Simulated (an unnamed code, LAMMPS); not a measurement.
# Liquid 53SiO2-47Li2O (mol %) at 2000 K (102 atoms): cheaper and dearer calculations compared

One fixed geometry of liquid 53SiO2-47Li2O (mol %) at 2000 K (102 atoms) is solved on a ladder of settings. A setting counts as converged where the r.m.s. difference of forces stays under 1 % of the r.m.s. force.

Main program and level: unnamed code; Kohn-Sham DFT, PBE, PAW (set soft_2), plane waves.

Report form: the programs' logs are mostly left out.

### 1. Set-up

The cell holds 102 atoms: 18 Si, 32 Li and 52 O. Its edges and angles: a = 10.361 Å, b = 10.361 Å, c = 10.361 Å, α = 90.0°, β = 90.0°, γ = 90.0°. 102 atoms (18 Si, 32 Li, 52 O) placed at random at 2.33 g/cm³, melted at 4000 K for 10 ps at fixed volume with the Morse and Coulomb pair potential with partial charges (Pedone, Malavasi, Menziani, Cormack and Segre, J. Phys. Chem. B 110, 11780 (2006)). Snapshot at the end of a hold of 10 ps at 2000 K and fixed volume.

What the set-up can't give: The starting topology of bonds comes from the classical model, and needn't be the one that DFT or experiment would give. Sampling is at Γ alone, for a cell whose shortest periodic width is 10 Å.

### 2. Making the structure

A classical potential makes the cell, at a small fraction of what the same run would cost in DFT.

This step: classical MD, Morse and Coulomb pair potential with partial charges (Pedone, Malavasi, Menziani, Cormack and Segre, J. Phys. Chem. B 110, 11780 (2006)) (LAMMPS 22 Jul 2025 - Update 4).

The input, in.lmp:

```
# melt-quench of Si18Li32O52
units metal
atom_style charge
boundary p p p
region box block 0 10.3615 0 10.3615 0 10.3615
create_box 3 box
mass 1 28.0850   # Si
mass 2 6.9400   # Li
mass 3 15.9990   # O
create_atoms 1 random 18 838140 NULL overlap 1.5 maxtry 2000
create_atoms 2 random 32 838147 NULL overlap 1.5 maxtry 2000
create_atoms 3 random 52 838154 NULL overlap 1.5 maxtry 2000
pair_style hybrid/overlay pedone 5.5 coul/long 8.0
pair_coeff * * coul/long
pair_coeff 1 3 pedone 0.340554 2.006700 2.100000 1   # Si-O
pair_coeff 2 3 pedone 0.001114 3.429506 2.681360 1   # Li-O
pair_coeff 3 3 pedone 0.042395 1.379316 3.618701 22   # O-O
set type 1 charge 2.4
set type 2 charge 0.6
set type 3 charge -1.2
kspace_style pppm 1.0e-4
neigh_modify delay 0 every 1 check yes
thermo_style custom step time temp pe press density
thermo_modify norm yes
timestep 0.002
thermo 100
min_style cg
minimize 1e-4 1e-4 200 2000
reset_timestep 0
velocity all create 4000 838141 mom yes dist gaussian
fix lim all nve/limit 0.05
fix lan all langevin 4000 4000 0.2 838142 zero yes
thermo 500
run 1000 post no
# [... 10 lines left out ...]
compute msd all msd com yes
thermo 1250
fix md all nvt temp 2000 2000 0.2
run 5000 post no
print "== T2000: mean square displacement over the hold $(c_msd[4]:%.2f) A^2"
unfix md
uncompute msd
write_dump all custom T2000.dump id type xs ys zs modify sort id
```

On the command line:

```sh
$ lmp -in in.lmp -log none -nocite
```

### 3. Plane-wave single point

This run is the reference for what follows, at a cutoff of 420 eV.

The input, input.yaml:

```yaml
crystal:
  lattice:
    - [10.3615, 0.0, 0.0]
    - [0.0, 10.3615, 0.0]
    - [0.0, 0.0, 10.3615]
  atoms:
    - { symbol: Si, position: [0.56148, 0.05315, 0.60843] }
    - { symbol: Si, position: [0.40161, 0.82151, 0.60618] }
    - { symbol: Si, position: [0.86312, 0.21544, 0.31651] }
    - { symbol: Si, position: [0.00406, 0.72722, 0.14643] }
    - { symbol: Si, position: [0.11114, 0.55262, 0.77545] }
    - { symbol: Si, position: [0.95073, 0.4288, 0.95588] }
    - { symbol: Si, position: [0.59857, 0.30571, 0.20039] }
    - { symbol: Si, position: [0.20316, 0.01324, 0.98066] }
    - { symbol: Si, position: [0.2897, 0.58906, 0.46481] }
    - { symbol: Si, position: [0.55279, 0.84043, 0.19972] }
    - { symbol: Si, position: [0.04024, 0.99587, 0.21899] }
    - { symbol: Si, position: [0.27672, 0.61449, 0.15171] }
    - { symbol: Si, position: [0.25452, 0.33653, 0.64314] }
    - { symbol: Si, position: [0.85994, 0.02061, 0.54681] }
    - { symbol: Si, position: [0.9576, 0.10763, 0.83392] }
    - { symbol: Si, position: [0.70601, 0.47157, 0.81717] }
    - { symbol: Si, position: [0.69517, 0.56455, 0.54016] }
    - { symbol: Si, position: [0.89676, 0.82438, 0.88825] }
    - { symbol: Li, position: [0.09293, 0.81006, 0.4737] }
    - { symbol: Li, position: [0.31849, 0.21472, 0.41581] }
    - { symbol: Li, position: [0.3864, 0.47352, 0.87886] }
    - { symbol: Li, position: [0.70768, 0.97444, 0.09593] }
    - { symbol: Li, position: [0.79333, 0.45433, 0.19528] }
    - { symbol: Li, position: [0.30016, 0.93844, 0.42093] }
    - { symbol: Li, position: [0.38691, 0.07312, 0.22246] }
    - { symbol: Li, position: [0.57381, 0.32909, 0.53005] }
    - { symbol: Li, position: [0.74067, 0.59664, 0.27711] }
    - { symbol: Li, position: [0.61924, 0.11271, 0.35982] }
    - { symbol: Li, position: [0.11029, 0.11518, 0.47216] }
    - { symbol: Li, position: [0.53354, 0.07347, 0.00978] }
    - { symbol: Li, position: [0.32298, 0.29446, 0.1265] }
    - { symbol: Li, position: [0.77779, 0.79545, 0.35062] }
    - { symbol: Li, position: [0.10686, 0.80922, 0.71827] }
    - { symbol: Li, position: [0.41929, 0.96138, 0.92406] }
    - { symbol: Li, position: [0.83497, 0.31316, 0.67908] }
    - { symbol: Li, position: [0.99833, 0.67856, 0.41326] }
    - { symbol: Li, position: [0.66501, 0.86506, 0.71265] }
    - { symbol: Li, position: [0.85166, 0.70849, 0.62011] }
    - { symbol: Li, position: [0.51397, 0.25362, 0.83365] }
    - { symbol: Li, position: [0.70172, 0.14503, 0.81887] }
    - { symbol: Li, position: [0.88023, 0.18175, 0.07429] }
    - { symbol: Li, position: [0.34589, 0.72624, 0.85421] }
    - { symbol: Li, position: [0.60654, 0.6302, 0.0736] }
    - { symbol: Li, position: [0.92126, 0.44751, 0.51048] }
    - { symbol: Li, position: [0.50702, 0.55798, 0.29888] }
    - { symbol: Li, position: [0.31715, 0.02444, 0.68189] }
    - { symbol: Li, position: [0.62029, 0.69494, 0.77076] }
    - { symbol: Li, position: [0.51102, 0.7161, 0.91973] }
    - { symbol: Li, position: [0.42784, 0.53818, 0.71221] }
    - { symbol: Li, position: [0.07696, 0.41145, 0.23202] }
    - { symbol: O, position: [0.63051, 0.7226, 0.22073] }
    - { symbol: O, position: [0.75278, 0.77152, 0.86739] }
    - { symbol: O, position: [0.59424, 0.4518, 0.178] }
    - { symbol: O, position: [0.93544, 0.1003, 0.66049] }
    - { symbol: O, position: [0.25463, 0.17986, 0.60848] }
    - { symbol: O, position: [0.95085, 0.12086, 0.22107] }
    - { symbol: O, position: [0.25694, 0.89426, 0.87337] }
    - { symbol: O, position: [0.11707, 0.40835, 0.69744] }
    - { symbol: O, position: [0.47967, 0.24823, 0.28174] }
    - { symbol: O, position: [0.47254, 0.79213, 0.73973] }
    - { symbol: O, position: [0.56212, 0.52389, 0.85591] }
    - { symbol: O, position: [0.96094, 0.34788, 0.36306] }
    - { symbol: O, position: [0.81986, 0.59048, 0.44896] }
    - { symbol: O, position: [0.97269, 0.89294, 0.79689] }
    - { symbol: O, position: [0.6498, 0.94739, 0.27792] }
    - { symbol: O, position: [0.94784, 0.35466, 0.08819] }
    - { symbol: O, position: [0.09704, 0.09466, 0.87993] }
    - { symbol: O, position: [0.92725, 0.90589, 0.49157] }
    - { symbol: O, position: [0.55033, 0.86756, 0.04286] }
    - { symbol: O, position: [0.67508, 0.71237, 0.59587] }
    - { symbol: O, position: [0.95921, 0.76469, 0.00509] }
    - { symbol: O, position: [0.59591, 0.23202, 0.0714] }
    - { symbol: O, position: [0.06448, 0.51974, 0.92994] }
    - { symbol: O, position: [0.58295, 0.48857, 0.48437] }
    - { symbol: O, position: [0.20818, 0.48225, 0.1422] }
    - { symbol: O, position: [0.52938, 0.06815, 0.75784] }
    - { symbol: O, position: [0.83489, 0.12762, 0.43601] }
    - { symbol: O, position: [0.80179, 0.49162, 0.92856] }
    [... 18 atom lines left out ...]
    - { symbol: O, position: [0.36702, 0.35153, 0.7507] }
    - { symbol: O, position: [0.17584, 0.02058, 0.31552] }
    - { symbol: O, position: [0.95192, 0.85476, 0.24301] }
    - { symbol: O, position: [0.29099, 0.43642, 0.52049] }
    - { symbol: O, position: [0.35686, 0.64729, 0.02406] }
    - { symbol: O, position: [0.33498, 0.58195, 0.3021] }
kpoints:
  mp_grid: { grid: [1, 1, 1] }
hamiltonian:
  xc: pbe
scf:
  occupations: { method: gaussian, width: 0.05 }
output:
  forces: true
  stress: true
  populations: true
  dos:
    method: { smearing: { sigma: 0.15 } }
    de: 0.1
    projected: { site_lists: { Li: [Li], O: [O], Si: [Si] } }
  eigenvalues: true
  write_density: true
  write_potential: true
  volumetric_format: npy
```

On the command line:

```sh
$ dft run input.yaml --threads 4 --pin off --max-ram 8192MiB --backend cpu --events-out ev --progress --plain --runs-dir out
```

Wall time 15 s (4 threads of Arm Neoverse V2, shared host); peak memory 1.4 GiB; 56 s of CPU time.

Numbers from this run:

| Property | Result |
| --- | --- |
| free energy | -47588.9928 eV |
| free energy per atom | -466.5588 eV/atom |
| SCF cycles | 10 |
| pressure | 7.037 GPa |
| r.m.s. force component | 1.987 eV/Å |
| longest force | 10.09 eV/Å |
| Fermi energy | 5.885 eV |
| gap (highest filled to lowest empty level) | 1.969 eV |
| spilling of the projection | 0.01274 |

The r.m.s. force component of 2.0 eV/Å and the pressure of 7.0 GPa set the scale for the differences below.

### 4. Own harder PAW set (930 eV)

Another set of potentials is tried, to see how much of the result hangs on them. Both sets freeze the same number of core electrons. Besides, the cutoff goes from 420 to 930 eV.

This step: Kohn-Sham DFT, PBE, PAW (dft set), plane waves (unnamed code).

input.yaml, the sections that differ from step 3:

```yaml
hamiltonian:
  xc: pbe
  pseudopotentials: { kind: paw, source: dft }
output:
  forces: true
  stress: true
  populations: true
  dos:
    method: { smearing: { sigma: 0.08 } }
    de: 0.1
    projected: { site_lists: { Li: [Li], O: [O], Si: [Si] } }
  eigenvalues: true
# crystal, kpoints, scf: as in step 3
```

Wall time 48 s (4 threads); peak memory 4.1 GiB.

Keys that differ from the reference: hamiltonian.pseudopotentials.kind = "paw" and hamiltonian.pseudopotentials.source = "dft".

Forces differ from the reference by 8.8 meV/Å r.m.s., 0.44 % of their size; the pressure by -0.069 GPa. It took 48 s and 13 cycles; the reference's time can't be set against it, since the two runs asked for unlike analyses.

### 5. Functional r2SCAN (500 eV)

The meta-GGA r2SCAN uses the kinetic energy density as well as the density and its gradient. Besides, the cutoff goes from 420 to 500 eV.

This step: Kohn-Sham DFT, r2SCAN, PAW (set soft_2), plane waves (unnamed code).

input.yaml: that of step 4 with these lines changed.

```diff
@@ -10,4 +10,3 @@
 hamiltonian:
-  xc: pbe
-  pseudopotentials: { kind: paw, source: dft }
+  xc: r2scan
 scf:
```

Elapsed: 37 s, on 4 threads; peak memory 3 GiB.

Forces differ from the reference by 170 meV/Å r.m.s., 8.6 % of their size; the pressure by -4.1 GPa and the gap by +0.48 eV. It took 37 s and 10 cycles; the reference's time can't be set against it, since the two runs asked for unlike analyses.

### 6. Functional HSE06

HSE06 mixes in a quarter of exact exchange at short range, which counters self-interaction, at a higher cost.

This step: Kohn-Sham DFT, HSE06, PAW (set soft_2), plane waves (unnamed code).

input.yaml: that of step 5 with these lines changed.

```diff
@@ -10,3 +10,3 @@
 hamiltonian:
-  xc: r2scan
+  xc: hse06
 scf:
@@ -18,3 +18,3 @@
   dos:
-    method: { smearing: { sigma: 0.08 } }
+    method: { smearing: { sigma: 0.15 } }
     de: 0.1
```

It took 3.2 min on 4 threads; peak memory 3.3 GiB.

The program notes that the exchange threshold is loose for the stress and the SCF threshold is loose for the stress.

Forces differ from the reference by 207 meV/Å r.m.s., 10 % of their size; the pressure by -4.4 GPa and the gap by +1.5 eV. It took 3.2 min and 16 cycles; the reference's time can't be set against it, since the two runs asked for unlike analyses.

The run gave:

| Property | Result |
| --- | --- |
| free energy | -47593.5320 eV |
| free energy per atom | -466.6033 eV/atom |
| SCF cycles | 16 |
| pressure | 2.682 GPa |
| r.m.s. force component | 1.957 eV/Å |
| longest force | 9.493 eV/Å |
| Fermi energy | 5.499 eV |
| gap (highest filled to lowest empty level) | 3.439 eV |
| spilling of the projection | 0.01267 |

Length of the force by element and coordination:

```tsv
element	coordination	atoms	mean length of the force (eV/Å)	spread	least	most
Li	all	32	1.39	0.652	0.403	3.06
Li	2	6	1.38	0.806	0.710	3.06
Li	3	8	1.28	0.552	0.403	2.35
Li	4	15	1.50	0.669	0.417	2.95
Li	5	3	1.19	0.242	0.854	1.41
O	all	52	2.83	1.89	0.314	9.49
O	2	10	3.61	2.50	0.684	9.49
O	3	18	2.75	1.66	0.314	6.34
O	4	13	2.15	1.06	0.391	3.88
O	5	10	3.19	2.07	1.42	8.78
O	6	1	1.58	0	1.58	1.58
Si	all	18	4.79	2.14	1.35	8.89
Si	3	1	8.89	0	8.89	8.89
Si	4	17	4.55	1.95	1.35	7.66
```

Löwdin charges by element and coordination (they lack the spilled electrons, 0.060 e an atom on average):

```tsv
element	coordination	atoms	mean charge (e)	spread	least	most
Li	all	32	0.789	0.0137	0.759	0.809
Li	2	6	0.799	0.0049	0.795	0.809
Li	3	8	0.789	0.014	0.764	0.807
Li	4	15	0.785	0.015	0.759	0.808
Li	5	3	0.794	0.0039	0.789	0.798
O	all	52	-0.955	0.0988	-1.09	-0.777
O	2	10	-0.843	0.0751	-1.04	-0.777
O	3	18	-0.938	0.0786	-1.07	-0.819
O	4	13	-1.00	0.0778	-1.09	-0.823
O	5	10	-1.02	0.0611	-1.09	-0.852
O	6	1	-1.07	0	-1.07	-1.07
Si	all	18	1.69	0.0511	1.58	1.77
Si	3	1	1.75	0	1.75	1.75
Si	4	17	1.69	0.0504	1.58	1.77
```

States in the cell by windows of 1 eV, zero at the Fermi level; the larger projections on atomic orbitals stand beside the total:

```tsv
from (eV)	to (eV)	total	O p	Si p	Li s
-18	-15	0.0	0.0	0.0	0.0
-15	-14	2.0	1.4	0.1	0.0
-14	-13	2.1	1.4	0.2	0.0
-13	-12	8.4	5.9	0.7	0.0
-12	-11	8.1	5.8	0.9	0.0
-11	-10	10.3	7.6	1.4	0.0
-10	-9	15.1	11.7	1.9	0.2
-9	-8	33.9	26.9	3.3	0.7
-8	-7	36.4	30.5	2.9	0.9
-7	-6	52.5	46.6	2.4	1.2
-6	-5	51.9	48.1	1.2	0.9
-5	-4	51.6	48.8	0.8	0.6
-4	-3	30.8	29.4	0.4	0.3
-3	-2	6.6	6.3	0.1	0.1
-2	-1	2.2	2.1	0.0	0.0
-1	1	0.0	0.0	0.0	0.0
1	2	2.0	0.1	0.1	1.2
2	3	4.2	0.5	0.3	2.3
3	4	11.6	1.2	1.5	4.3
4	5	14.6	1.5	2.3	4.4
```

Between -26 and -18 eV lie 102 more states.

The stored curve holds about 414 of the 480 electrons; the rest, give or take the few that broadening carries across the Fermi level, lie in deeper levels below its range.

The levels nearest the highest filled one (over half full), pooled over k-points and spins:

```tsv
level less the highest filled one (eV)	occupation
-1.32	2
-1.30	2
-1.14	2
-0.681	2
-0.376	2
0	2
3.44	0
4.29	0
4.44	0
4.91	0
5.28	0
5.43	0
```

### 7. Cutoff 250 eV

The basis is cut, and this run measures the price in accuracy. It goes from 420 to 250 eV.

This step: Kohn-Sham DFT, PBE, PAW (set soft_2), plane waves (unnamed code).

input.yaml, the sections that differ from step 6:

```yaml
hamiltonian:
  xc: pbe
output:
  forces: true
  stress: true
  populations: intrinsic
  dos:
    method: { smearing: { sigma: 0.08 } }
    de: 0.1
    projected: { site_lists: { Li: [Li], O: [O], Si: [Si] } }
  eigenvalues: true
basis:
  ecutwfc: "250 eV"
# crystal, kpoints, scf: as in step 6
```

The job ended after 7.6 s (4 threads; peak memory 0.81 GiB; 28 s of CPU time).

The program notes that the cutoff lies under the one recommended for these potentials.

Forces differ from the reference by 159 meV/Å r.m.s., 8.0 % of their size, far over a tolerance of 1 %; the energy by +980 meV/atom, the pressure by +1.1 GPa and the gap by -0.100 eV. The setting is coarser than the default on purpose.

### 8. Cutoff 500 eV

A higher cutoff tests whether the basis of the reference is converged. It goes from 420 to 500 eV.

input.yaml: that of step 7 with these lines changed.

```diff
@@ -23,2 +23,2 @@
 basis:
-  ecutwfc: "250 eV"
+  ecutwfc: "500 eV"
```

Elapsed: 17 s, on 4 threads; peak memory 1.7 GiB; 65 s of CPU time.

Forces differ from the reference by 0.73 meV/Å r.m.s., 0.037 % of their size, well within a tolerance of 1 %; the energy by -2.5 meV/atom.

### 9. Support functions medium

With localised support functions most steps grow linearly with size, though the diagonalisation grows faster unless the density matrix is cut; this run measures error and cost at this size. Besides, the program derives a nominal cutoff of 464 eV for this run, against the reference's 420.

This step: Kohn-Sham DFT, PBE, PAW (set soft_2), localised support functions (medium) (unnamed code).

input.yaml, the sections that differ from step 8:

```yaml
scf:
  occupations: { method: gaussian, width: 0.05 }
  eigensolver: { kind: { support_functions: { accuracy: medium } } }
  max_iter: 150
output:
  forces: true
  stress: true
  populations: true
  dos:
    method: { smearing: { sigma: 0.15 } }
    de: 0.1
    projected: { site_lists: { Li: [Li], O: [O], Si: [Si] } }
  eigenvalues: true
# crystal, kpoints, hamiltonian: as in step 8
# basis: removed
```

Wall time 2.4 min (4 threads); peak memory 2.9 GiB; 9.2 min of CPU time.

The program notes that the band table was not solved further than the SCF left it and it switched symmetry off.

Keys that differ from the reference: support_functions.accuracy = "medium" and scf.max_iter = 150.

Forces differ from the reference by 0.62 meV/Å r.m.s., 0.031 % of their size, well within a tolerance of 1 %; the energy by -3.7 meV/atom. It took 2.4 min and 15 cycles; the reference's time can't be set against it, since the two runs asked for unlike analyses.

### 10. Another try, on a changed input

A doubtful change is made on purpose, to see how the program answers.

This step: Kohn-Sham DFT, PBE, PAW (set soft_2), plane waves (unnamed code).

input.yaml, the sections that differ from step 9:

```yaml
scf:
  occupations: { method: gaussian, width: 0.05 }
  max_iter: 60
output:
  forces: true
basis:
  ecutwfc: "30 meV"
# crystal, kpoints, hamiltonian: as in step 9
```

Wall time 0.04 s (4 threads); peak memory 0.072 GiB.

The run ended with an error.

The program's message: “Error: inconsistent input (basis.ecutwfc, kpoints): the smallest per-k basis holds n_pw = 1 plane waves (k-point 0, counted from 0 among those solved) but the deck needs at least 241 band(s) per chann …”

The fault in the input: a cutoff in the wrong unit (basis.ecutwfc = "30 meV"). The fix is to take out basis.ecutwfc.

### 11. What each setting buys

Differences are against the plane-wave reference (Kohn-Sham DFT, PBE, PAW (set soft_2), plane waves), whose r.m.s. force component is 1.99 eV/Å. Energies are set beside the reference only for runs with its functional, potentials and electron count. The program adds a Pulay correction for the finite basis to its stress, so pressure follows the cutoff otherwise than in a code without one. Times are for 4 threads of Arm Neoverse V2, shared host. The reference's time includes grids, which some other runs skip.

```tsv
run	Δ force, r.m.s. (meV/Å)	share of r.m.s. force (%)	Δ energy (meV/atom)	Δ pressure (GPa)	Δ gap (eV)	cycles	time	host memory (GiB)
reference	-	-	-	-	-	10	15 s	1.4
own harder PAW set (930 eV)	8.77	0.441	-	-0.0693	5.0e-4	13	48 s	4.1
functional r2SCAN (500 eV)	170	8.57	-	-4.13	0.477	10	37 s	3.0
functional HSE06	207	10.4	-	-4.35	1.47	16	3.2 min	3.3
cutoff 250 eV	159	8.00	980	1.10	-0.0995	11	7.6 s	0.81
cutoff 500 eV	0.727	0.0366	-2.47	0.012	8.0e-4	10	17 s	1.7
support functions medium	0.617	0.031	-3.71	0.0011	5.0e-4	15	2.4 min	2.9
```

[end of part 1 of 2]

[Logs are printed without paths, hosts, clocks, repeated set-up lines and the standing remarks that a program may print on its own settings, such as how far it seeks lower states.]

[Hosts, paths, dates, database ids (printed as entryN), source tags and the programs' standing remarks are cut or masked in the printed files.]
